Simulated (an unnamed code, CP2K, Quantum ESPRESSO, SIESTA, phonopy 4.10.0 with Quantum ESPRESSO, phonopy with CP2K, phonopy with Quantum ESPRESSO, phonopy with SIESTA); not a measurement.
# ZrO2 (P4_2/nmc): frozen phonons in the unit cell

Wanted: relaxed cell and Γ modes of ZrO2 (P4_2/nmc), from more than one program.

Program: Quantum ESPRESSO 7.5. Level of theory: DFT LDA, scalar-relativistic, plane waves, JTH PAW pseudopotentials (first level). Results are calculated unless marked as measured.

## (1) The starting structure

The structure is tetragonal, space group P4_2/nmc (No. 137). Conventional cell: a = 3.596 Å, b = 3.596 Å, c = 5.177 Å, α = 90.00°, β = 90.00°, γ = 90.00°. Nearest to Zr lie 8 O at 2.08 to 2.37 Å. Nearest to O lie 4 Zr at 2.08 to 2.37 Å. Farther neighbours and most contacts between anions are not listed.

## (2) A first look

A cheap run with smearing and empty bands tells whether the crystal has a gap, which sets the smearing width and the k meshes later on.

This step: DFT LDA, scalar-relativistic, plane waves, PAW; PAW set soft_1 (unnamed code).

Input file input.yaml:

```yaml
crystal:
  lattice:
    - [3.5961, 0.0, 0.0]
    - [0.0, 3.5961, 0.0]
    - [0.0, 0.0, 5.177]
  atoms:
    - { symbol: Zr, position: [0.0, 0.0, 0.0] }
    - { symbol: Zr, position: [0.5, 0.5, 0.5] }
    - { symbol: O, position: [0.0, 0.5, 0.203] }
    - { symbol: O, position: [0.0, 0.5, 0.703] }
    - { symbol: O, position: [0.5, 0.0, 0.297] }
    - { symbol: O, position: [0.5, 0.0, 0.797] }
kpoints:
  mp_grid: { grid: [6, 6, 4] }
hamiltonian:
  xc: lda
  pseudopotentials: { kind: paw, paw: { folder: soft_1 }, xc_functional: pbe }
scf:
  occupations: { method: gaussian, width: 0.1 }
output:
  forces: true
  stress: true
  eigenvalues: true
```

On the command line:

```sh
$ dft run input.yaml --threads 4 --pin off --max-ram 9216MiB --backend cpu --events-out ev --progress --plain --runs-dir out
```

Numbers of over 12 decimals in the logs are rounded to 6 here.

What it wrote:

```text
Engine: dft, aarch64-unknown-linux-gnu
Pseudopotentials: kind: paw
Pseudopotential: Zr, paw, valence charge 12, recommended cutoff 420 eV (normal), soft_1/Zr.paw
Pseudopotential: O, paw, valence charge 6, recommended cutoff 420 eV (normal), soft_1/O.paw
Functional definition: SPW92
  exchange = slater_x
  correlation = pw_c
Crystal: 6 atoms, lattice volume = 66.949 Å³
Basis set: ecut = 420 eV, 1297 PW (Γ)
Bands: 30, of which v1, the nominal top of the filled ones, is band 24 counted from 1 (23 counted from 0)
Symmetry: 16 space group operations
Space group: P42/nmc (ITA 137), of the structure as read, at distance tolerance 4.1e-5 Å
k-points: 30 of 144
Non-local potential: Zr, projectors of the file, l = 0: 3, l = 1: 2, l = 2: 2, l = 3: 1
Non-local potential: O, projectors of the file, l = 0: 2, l = 1: 2, l = 2: 1
PAW form: soft (Blöchl's): semilocal exchange-correlation on the pseudo side does not see the compensation charge
[...]
--- Forces (eV/Å), atoms counted from 1 ---
  atom   1  Zr     0.00000000     0.00000000     0.00000000
  atom   2  Zr     0.00000000     0.00000000    -0.00000000
  atom   3  O      0.00000000     0.00000000    -0.08581369
  atom   4  O      0.00000000     0.00000000    -0.08581369
  atom   5  O      0.00000000     0.00000000     0.08581369
  atom   6  O      0.00000000     0.00000000     0.08581369
  max |Σ_I F_I| component: 1.11e-16 eV/Å
--- Stress (GPa, compression-positive) ---
       -7.878496       0.000000       0.000000
        0.000000      -7.878496       0.000000
        0.000000       0.000000      -6.852104
  P = ⅓ Tr σ = -7.5364 GPa (-75.364 kbar)
--- Band table (eV; the first three rows and the last of 30) ---
  k-point 0: bands = [... 20 lower, 10.3376, 10.7756, 10.7756, 10.7871, 14.8163, 15.3010, 15.9471, 16.1004]
  k-point 1: bands = [... 20 lower, 10.0858, 10.0858, 10.8207, 10.8207, 14.9766, 15.5437, 15.8778, 16.0186]
  k-point 2: bands = [... 20 lower, 10.4054, 10.4054, 10.8657, 10.8657, 15.3971, 15.3971, 15.9652, 15.9652]
  k-point 29: bands = [... 20 lower, 9.5095, 9.5095, 10.8629, 10.8629, 15.9983, 15.9983, 16.3931, 16.3931]
[key lines of the parts left out:]
SCF converged after 8 iterations
Free energy (F): -10387.200162 eV
Fermi energy:    12.854238 eV
```

The job ended after 1.4 s (4 threads of Arm Neoverse V2, shared host; peak memory 0.35 GiB).

Numbers from this step:

```
pressure          : -7.536 GPa
gap on the k-mesh : 3.928 eV
volume per atom   : 11.16 Å³
```

A gap of 3.9 eV opens on this mesh, so the crystal is taken as an insulator; the start stands at -7.5 GPa.

## (3) Relaxing the cell, Quantum ESPRESSO LDA

A level has its own equilibrium cell, which is sought here; levels that aren't relaxed below take the first one's cell. Plane waves with JTH PAW potentials: the basis doesn't move with the atoms and converges with the cutoff.

This step: DFT LDA, scalar-relativistic, plane waves, JTH PAW pseudopotentials (Quantum ESPRESSO 7.5).

Input file relax.py:

```python
import os
import numpy as np
from ase.io import read, write
from ase.calculators.espresso import Espresso, EspressoProfile
from ase.constraints import FixSymmetry
from ase.optimize import BFGS
from ase.filters import FrechetCellFilter

def calculator(label):
    return Espresso(profile=EspressoProfile(command='mpirun -n 4 pw.x -nk 4', pseudo_dir=os.path.abspath('pseudo')), directory=label,
                    pseudopotentials={'Zr': 'Zr.upf', 'O': 'O.upf'}, kpts=(6, 6, 4),
                    input_data=dict(ecutwfc=68.0, ecutrho=340.0, occupations='smearing', smearing='gaussian', degauss=0.002, conv_thr=1e-10,
                                    mixing_beta=0.7, electron_maxstep=200, tprnfor=True, tstress=True))

atoms = read('POSCAR')
atoms.set_constraint(FixSymmetry(atoms, symprec=1e-3))
atoms.calc = calculator('relax')
opt = BFGS(FrechetCellFilter(atoms), trajectory='relax.traj')
if not opt.run(fmax=0.002, steps=80):
    raise RuntimeError('relaxation not converged')
print('cell', atoms.cell.cellpar().round(4), 'volume per atom', round(atoms.get_volume() / len(atoms), 4))
```

Input file POSCAR:

```
Zr O 
 1.0000000000000000
     3.5960999999999999    0.0000000000000000    0.0000000000000000
     0.0000000000000000    3.5960999999999999    0.0000000000000000
     0.0000000000000000    0.0000000000000000    5.1769999999999996
 Zr  O  
   2   4
Direct
  0.0000000000000000  0.0000000000000000  0.0000000000000000
  0.5000000000000000  0.5000000000000000  0.5000000000000000
  0.0000000000000000  0.5000000000000000  0.2030000000000000
  0.0000000000000000  0.5000000000000000  0.7030000000000000
  0.5000000000000000  0.0000000000000000  0.2970000000000000
  0.5000000000000000  0.0000000000000000  0.7970000000000002
```

On the command line:

```sh
$ python relax.py
```

What it wrote:

```text
[banners, grids, parts of the stress and lines that vanish by symmetry left out]
[clock times left out]
Step          Energy          fmax
BFGS:    0   -10374.123723        0.586090
BFGS:    1   -10374.136405        0.512964
BFGS:    2   -10374.173827        0.102889
BFGS:    3   -10374.174452        0.092284
[...]
BFGS:   11   -10374.179329        0.006888
BFGS:   12   -10374.179355        0.001560
cell [ 3.5547  3.5547  5.1046 90.     90.     90.    ] volume per atom 10.7505
```

Step by step:

| step | energy less that of the first step (eV) | largest force (eV/Å) | volume (Å³) |
| --- | --- | --- | --- |
| 1 | 0.0000 | 0.0826 | 66.95 |
| 2 | -0.0127 | 0.0593 | 66.68 |
| 3 | -0.0501 | 0.1039 | 64.89 |
| 4 | -0.0507 | 0.0932 | 64.92 |
| 5 | -0.0537 | 0.0351 | 64.93 |
| 6 | -0.0550 | 0.0037 | 64.77 |
| 7 | -0.0552 | 0.0053 | 64.60 |
| 8 | -0.0552 | 0.0031 | 64.54 |
| 9 | -0.0553 | 0.0010 | 64.49 |
| 10 | -0.0554 | 0.0050 | 64.46 |
| 11 | -0.0555 | 0.0055 | 64.46 |
| 12 | -0.0556 | 0.0025 | 64.49 |
| 13 | -0.0556 | 0.0004 | 64.50 |

| conventional cell, symmetrised | before | after | change |
| --- | --- | --- | --- |
| a (Å) | 3.596 | 3.555 | -1.2 % |
| b (Å) | 3.596 | 3.555 | -1.2 % |
| c (Å) | 5.177 | 5.105 | -1.4 % |
| volume (Å³/atom) | 11.16 | 10.75 | -3.7 % |

The atoms that moved most (Å, as changes of fractional coordinates times the final cell):

| atom | dx | dy | dz | length |
| --- | --- | --- | --- | --- |
| O4 | 0.000 | 0.000 | 0.023 | 0.023 |
| O3 | 0.000 | 0.000 | 0.023 | 0.023 |
| O6 | 0.000 | 0.000 | -0.023 | 0.023 |
| O5 | 0.000 | 0.000 | -0.023 | 0.023 |

The relaxed structure:

```
Zr O
1.0
     3.55473    0.00000    0.00000
     0.00000    3.55473    0.00000
     0.00000    0.00000    5.10464
Zr O
2 4
Direct
  0.00000 0.00000 0.00000
  0.50000 0.50000 0.50000
  0.00000 0.50000 0.20753
  0.00000 0.50000 0.70753
  0.50000 0.00000 0.29247
  0.50000 0.00000 0.79247
```

Numbers from this step:

```yaml
volume_per_atom: 10.75 Å³
```

The cutoff is raised for this step, since the stress converges more slowly than the forces and a low one would shrink the cell.

## (4) Displaced cells, Quantum ESPRESSO LDA (own cell)

At the zone centre all cells move alike, so single atoms of the unit cell are moved, by 0.02 Å along the few directions that symmetry leaves unlike.

Input file forces.py:

```python
import os
import numpy as np
from ase.io import read, write
from ase.calculators.espresso import Espresso, EspressoProfile
from glob import glob

def calculator(label):
    return Espresso(profile=EspressoProfile(command='mpirun -n 4 pw.x -nk 4', pseudo_dir=os.path.abspath('pseudo')), directory=label,
                    pseudopotentials={'Zr': 'Zr.upf', 'O': 'O.upf'}, kpts=(6, 6, 4),
                    input_data=dict(ecutwfc=50.0, ecutrho=250.0, occupations='smearing', smearing='gaussian', degauss=0.002, conv_thr=1e-10,
                                    mixing_beta=0.7, electron_maxstep=200, tprnfor=True, tstress=False))

forces = []
for name in sorted(glob('POSCAR-*')):
    atoms = read(name, format='vasp')
    atoms.calc = calculator(name.replace('POSCAR', 'disp'))
    forces.append(atoms.get_forces())
    print(name, 'energy', round(atoms.get_potential_energy(), 6), 'eV  largest force', round(float(abs(forces[-1]).max()), 5), 'eV/A', flush=True)
np.save('forces.npy', np.array(forces))
```

Input file POSCAR:

```
Zr O 
 1.0000000000000000
     3.5547312000000000    0.0000000000000000    0.0000000000000000
     0.0000000000000000    3.5547312000000000    0.0000000000000000
     0.0000000000000000    0.0000000000000000    5.1046360999999987
 Zr  O  
   2   4
Direct
  0.0000000000000000  0.0000000000000000  0.0000000000000000
  0.5000000000000000  0.5000000000000000  0.5000000000000000
  0.0000000000000000  0.5000000000000000  0.2075345000000000
  0.0000000000000000  0.5000000000000000  0.7075345000000000
  0.5000000000000000  0.0000000000000000  0.2924655000000000
  0.5000000000000000  0.0000000000000000  0.7924655000000000
```

Input file displace.py:

```python
import phonopy
from phonopy.interface.calculator import read_crystal_structure, write_supercells_with_displacements

cell, info = read_crystal_structure('POSCAR', interface_mode='vasp')
ph = phonopy.Phonopy(cell, supercell_matrix=[1, 1, 1], primitive_matrix='P')
ph.generate_displacements(distance=0.02)
write_supercells_with_displacements('vasp', ph.supercell, ph.supercells_with_displacements)
ph.save('phonopy_disp.yaml')
print(len(ph.supercells_with_displacements), 'displaced supercells of', len(ph.supercell), 'atoms')
```

On the command line:

```sh
$ python displace.py
$ python forces.py
```

What it wrote:

```text
POSCAR-001 energy -10374.075447 eV  largest force 0.4167 eV/A
POSCAR-002 energy -10374.075379 eV  largest force 0.42082 eV/A
POSCAR-003 energy -10374.076867 eV  largest force 0.19486 eV/A
POSCAR-004 energy -10374.076852 eV  largest force 0.19656 eV/A
```

Hardware: 4 MPI ranks.

The largest force components lie between 0.19 and 0.42 eV/Å. The forces are taken at 50 Ry, well under the cutoff of the relaxation, so they carry a larger basis error.

## (5) From forces to phonons, Quantum ESPRESSO LDA (own cell)

Forces over shifts give the constants, symmetry fills in the rest, and the drift of the forces is removed so that the acoustic modes vanish at Γ.

Input file phonons.py:

```python
import numpy as np
import phonopy

ph = phonopy.load('phonopy_disp.yaml', produce_fc=False, is_nac=False)
f = np.load('forces.npy')
ph.forces = f - f.mean(axis=1, keepdims=True)
ph.produce_force_constants()
ph.symmetrize_force_constants()
ph.run_qpoints([[0, 0, 0]])
print('THz', np.round(ph.qpoints.frequencies[0], 3))
ph.set_irreps([0, 0, 0], degeneracy_tolerance=0.05)
ph.show_irreps()
```

On the command line:

```sh
$ python phonons.py
```

What it wrote:

```text
THz [-0.     0.     0.     4.333  4.333  4.454  4.454  7.943  9.712 10.014
 13.21  13.21  13.935 13.935 17.975 19.438 19.438 19.877]

-------------------------------
  Irreducible representations
-------------------------------
q-point: [0. 0. 0.]
Point group: 4/mmm
Point group at q-point: 4/mmm

Original rotation matrices:

     1         2         3         4         5         6
 --------  --------  --------  --------  --------  --------
  1  0  0   0 -1  0  -1  0  0   0  1  0   1  0  0   0 -1  0
  0  1  0   1  0  0   0 -1  0  -1  0  0   0 -1  0  -1  0  0
  0  0  1   0  0  1   0  0  1   0  0  1   0  0 -1   0  0 -1

     7         8         9        10        11        12
 --------  --------  --------  --------  --------  --------
 -1  0  0   0  1  0  -1  0  0   0  1  0   1  0  0   0 -1  0
  0  1  0   1  0  0   0 -1  0  -1  0  0   0  1  0   1  0  0
  0  0 -1   0  0 -1   0  0 -1   0  0 -1   0  0 -1   0  0 -1

    13        14        15        16
 --------  --------  --------  --------
 -1  0  0   0  1  0   1  0  0   0 -1  0
  0  1  0   1  0  0   0 -1  0  -1  0  0
  0  0  1   0  0  1   0  0  1   0  0  1

Transformation matrix:

 1.000  0.000  0.000
 0.000  1.000  0.000
 0.000  0.000  1.000

Rotation matrices after transformation matrix:

     E        C4        C2        C4        C2'      C2''
 --------  --------  --------  --------  --------  --------
  1  0  0   0 -1  0  -1  0  0   0  1  0   1  0  0   0 -1  0
  0  1  0   1  0  0   0 -1  0  -1  0  0   0 -1  0  -1  0  0
  0  0  1   0  0  1   0  0  1   0  0  1   0  0 -1   0  0 -1

    C2'      C2''        i        S4        sgh       S4
 --------  --------  --------  --------  --------  --------
 -1  0  0   0  1  0  -1  0  0   0  1  0   1  0  0   0 -1  0
  0  1  0   1  0  0   0 -1  0  -1  0  0   0  1  0   1  0  0
  0  0 -1   0  0 -1   0  0 -1   0  0 -1   0  0 -1   0  0 -1

    sgv       sgd       sgv       sgd
 --------  --------  --------  --------
 -1  0  0   0  1  0   1  0  0   0 -1  0
  0  1  0   1  0  0   0 -1  0  -1  0  0
  0  0  1   0  0  1   0  0  1   0  0  1

Character table:

  1 (   0.000): Not found. Try adjusting tolerance value in IRREPS.
    ( 3,   0.0) ( 1,   0.0) ( 1, 180.0) ( 1,   0.0) ( 1, 180.0) ( 1, 180.0)
    ( 1, 180.0) ( 1, 180.0) ( 3, 180.0) ( 1, 180.0) ( 1,   0.0) ( 1, 180.0)
    ( 1,   0.0) ( 1,   0.0) ( 1,   0.0) ( 1,   0.0)

  4 (   4.333): Eg
    ( 2,   0.0) ( 0,   0.0) ( 2, 180.0) ( 0,   0.0) ( 0,   0.0) ( 0,   0.0)
    ( 0,   0.0) ( 0,   0.0) ( 2,   0.0) ( 0,   0.0) ( 2, 180.0) ( 0,   0.0)
    ( 0,   0.0) ( 0,   0.0) ( 0,   0.0) ( 0,   0.0)

  6 (   4.454): Eu
    ( 2,   0.0) ( 0,   0.0) ( 2, 180.0) ( 0,   0.0) ( 0,   0.0) ( 0,   0.0)
    ( 0,   0.0) ( 0,   0.0) ( 2, 180.0) ( 0,   0.0) ( 2,   0.0) ( 0,   0.0)
    ( 0,   0.0) ( 0,   0.0) ( 0,   0.0) ( 0,   0.0)

  8 (   7.943): A1g
    ( 1,   0.0) ( 1,   0.0) ( 1,   0.0) ( 1,   0.0) ( 1,   0.0) ( 1,   0.0)
    ( 1,   0.0) ( 1,   0.0) ( 1,   0.0) ( 1,   0.0) ( 1,   0.0) ( 1,   0.0)
    ( 1,   0.0) ( 1,   0.0) ( 1,   0.0) ( 1,   0.0)

  9 (   9.712): B1g
    ( 1,   0.0) ( 1, 180.0) ( 1,   0.0) ( 1, 180.0) ( 1,   0.0) ( 1, 180.0)
    ( 1,   0.0) ( 1, 180.0) ( 1,   0.0) ( 1, 180.0) ( 1,   0.0) ( 1, 180.0)
    ( 1,   0.0) ( 1, 180.0) ( 1,   0.0) ( 1, 180.0)

 10 (  10.014): A2u
    ( 1,   0.0) ( 1,   0.0) ( 1,   0.0) ( 1,   0.0) ( 1, 180.0) ( 1, 180.0)
    ( 1, 180.0) ( 1, 180.0) ( 1, 180.0) ( 1, 180.0) ( 1, 180.0) ( 1, 180.0)
    ( 1,   0.0) ( 1,   0.0) ( 1,   0.0) ( 1,   0.0)

 11 (  13.210): Eu
    ( 2,   0.0) ( 0,   0.0) ( 2, 180.0) ( 0,   0.0) ( 0,   0.0) ( 0,   0.0)
    ( 0,   0.0) ( 0,   0.0) ( 2, 180.0) ( 0,   0.0) ( 2,   0.0) ( 0,   0.0)
    ( 0,   0.0) ( 0,   0.0) ( 0,   0.0) ( 0,   0.0)

 13 (  13.935): Eg
    ( 2,   0.0) ( 0,   0.0) ( 2, 180.0) ( 0,   0.0) ( 0,   0.0) ( 0,   0.0)
    ( 0,   0.0) ( 0,   0.0) ( 2,   0.0) ( 0,   0.0) ( 2, 180.0) ( 0,   0.0)
    ( 0,   0.0) ( 0,   0.0) ( 0,   0.0) ( 0,   0.0)

 15 (  17.975): B1g
    ( 1,   0.0) ( 1, 180.0) ( 1,   0.0) ( 1, 180.0) ( 1,   0.0) ( 1, 180.0)
    ( 1,   0.0) ( 1, 180.0) ( 1,   0.0) ( 1, 180.0) ( 1,   0.0) ( 1, 180.0)
    ( 1,   0.0) ( 1, 180.0) ( 1,   0.0) ( 1, 180.0)

 16 (  19.438): Eg
    ( 2,   0.0) ( 0,   0.0) ( 2, 180.0) ( 0,   0.0) ( 0,   0.0) ( 0,   0.0)
    ( 0,   0.0) ( 0,   0.0) ( 2,   0.0) ( 0,   0.0) ( 2, 180.0) ( 0,   0.0)
    ( 0,   0.0) ( 0,   0.0) ( 0,   0.0) ( 0,   0.0)

 18 (  19.877): B2u
    ( 1,   0.0) ( 1, 180.0) ( 1,   0.0) ( 1, 180.0) ( 1, 180.0) ( 1,   0.0)
    ( 1, 180.0) ( 1,   0.0) ( 1, 180.0) ( 1,   0.0) ( 1, 180.0) ( 1,   0.0)
    ( 1,   0.0) ( 1, 180.0) ( 1,   0.0) ( 1, 180.0)
```

Numbers from this step:

```yaml
highest_optical_zone_centre_mode_no_lo_to_term: 663.0 cm⁻¹
lowest_optical_zone_centre_mode: 144.5 cm⁻¹
```

No LO-TO term; unit eigenvectors of the mass-weighted matrix. Modes at Γ, with each element's share of the kinetic energy:

| mode | frequency (cm⁻¹) | Zr % | O % |
| --- | --- | --- | --- |
| 1 | 0.0 | 74 | 26 |
| 2 | 0.0 | 74 | 26 |
| 3 | 0.0 | 74 | 26 |
| 4 | 144.5 | 98 | 2 |
| 5 | 144.5 | 98 | 2 |
| 6 | 148.6 | 14 | 86 |
| 7 | 148.6 | 14 | 86 |
| 8 | 265.0 | 0 | 100 |
| 9 | 323.9 | 93 | 7 |
| 10 | 334.0 | 26 | 74 |
| 11 | 440.6 | 12 | 88 |
| 12 | 440.6 | 12 | 88 |
| 13 | 464.8 | 1 | 99 |
| 14 | 464.8 | 1 | 99 |
| 15 | 599.6 | 7 | 93 |
| 16 | 648.4 | 2 | 98 |
| 17 | 648.4 | 2 | 98 |
| 18 | 663.0 | 0 | 100 |

Displacements in mode 5 (144.5 cm⁻¹), the largest set to 1:
```
Zr1 -1.00  0.42  0.00
Zr2  1.00 -0.42  0.00
O3  -0.21  0.12  0.00
O4   0.29 -0.09  0.00
O5   0.21 -0.12  0.00
O6  -0.29  0.09  0.00
```

Displacements in mode 10 (334.0 cm⁻¹), the largest set to 1:
```
Zr1  0.00  0.00 -0.35
Zr2  0.00  0.00 -0.35
O3   0.00  0.00  1.00
O4   0.00  0.00  1.00
O5   0.00  0.00  1.00
O6   0.00  0.00  1.00
```

The lowest optical mode at Γ lies at 145 cm⁻¹.

## (6) Relaxing the atoms, SIESTA LDA TZP

The cell is kept, and the atoms are brought to rest at this level, so that the force constants belong to its own geometry. Strictly confined atomic orbitals (TZP) keep the basis small; forces then carry an error of the basis and a ripple from the real-space grid.

This step: DFT LDA, numerical atomic orbitals (TZP), PseudoDojo norm-conserving pseudopotentials converted to PSML (SIESTA 5.4.2).

Input file relax.py:

```python
import os
import numpy as np
from ase.io import read, write
from ase.units import Rydberg
from ase.calculators.siesta import Siesta
from ase.calculators.siesta.parameters import Species
from ase.constraints import FixSymmetry
from ase.optimize import BFGS

def calculator(label):
    return Siesta(label='siesta', directory=label, command='mpirun -n 4 siesta < PREFIX.fdf > PREFIX.out', xc='PW92', basis_set='TZP',
                  energy_shift=0.002 * Rydberg, mesh_cutoff=800 * Rydberg, spin='non-polarized', pseudo_path=os.path.abspath('pseudo'), symlink_pseudos=True,
                  species=[Species(symbol=e, basis_set='TZP', pseudopotential=e + '.psml') for e in ['Zr', 'O']],
                  fdf_arguments={'kgrid.MonkhorstPack': ['6 0 0 0.0', '0 6 0 0.0', '0 0 4 0.0'], 'SCF.DM.Tolerance': 1e-6, 'MaxSCFIterations': 200, 'SCF.MustConverge': True,
                                 'ElectronicTemperature': '0.01 eV', 'SCF.Mixer.Weight': 0.2, 'SCF.Mixer.History': 8, 'Diag.ParallelOverK': True,
                                 'Grid.CellSampling': ['0.5 0.5 0.0', '0.5 0.0 0.5', '0.0 0.5 0.5']})

atoms = read('POSCAR')
atoms.set_constraint(FixSymmetry(atoms, symprec=1e-3))
atoms.calc = calculator('relax')
opt = BFGS(atoms, trajectory='relax.traj')
if not opt.run(fmax=0.002, steps=80):
    raise RuntimeError('relaxation not converged')
print('cell', atoms.cell.cellpar().round(4), 'volume per atom', round(atoms.get_volume() / len(atoms), 4))
```

POSCAR is that of step 4.

On the command line:

```sh
$ python relax.py
```

What it wrote:

```text

```

The run was cut off at its time limit.

The time allotted to this level ran out, so this level gives no phonons.

(Part 1 of 3 ends here.)

[Host names and launcher messages were left out of these logs when they were recorded.]

[Logs are printed without paths, hosts, clocks, repeated set-up lines and the standing remarks that a program may print on its own settings, such as how far it seeks lower states.]

[Hosts, paths, dates, database ids (printed as entryN), source tags and the programs' standing remarks are cut or masked in the printed files.]
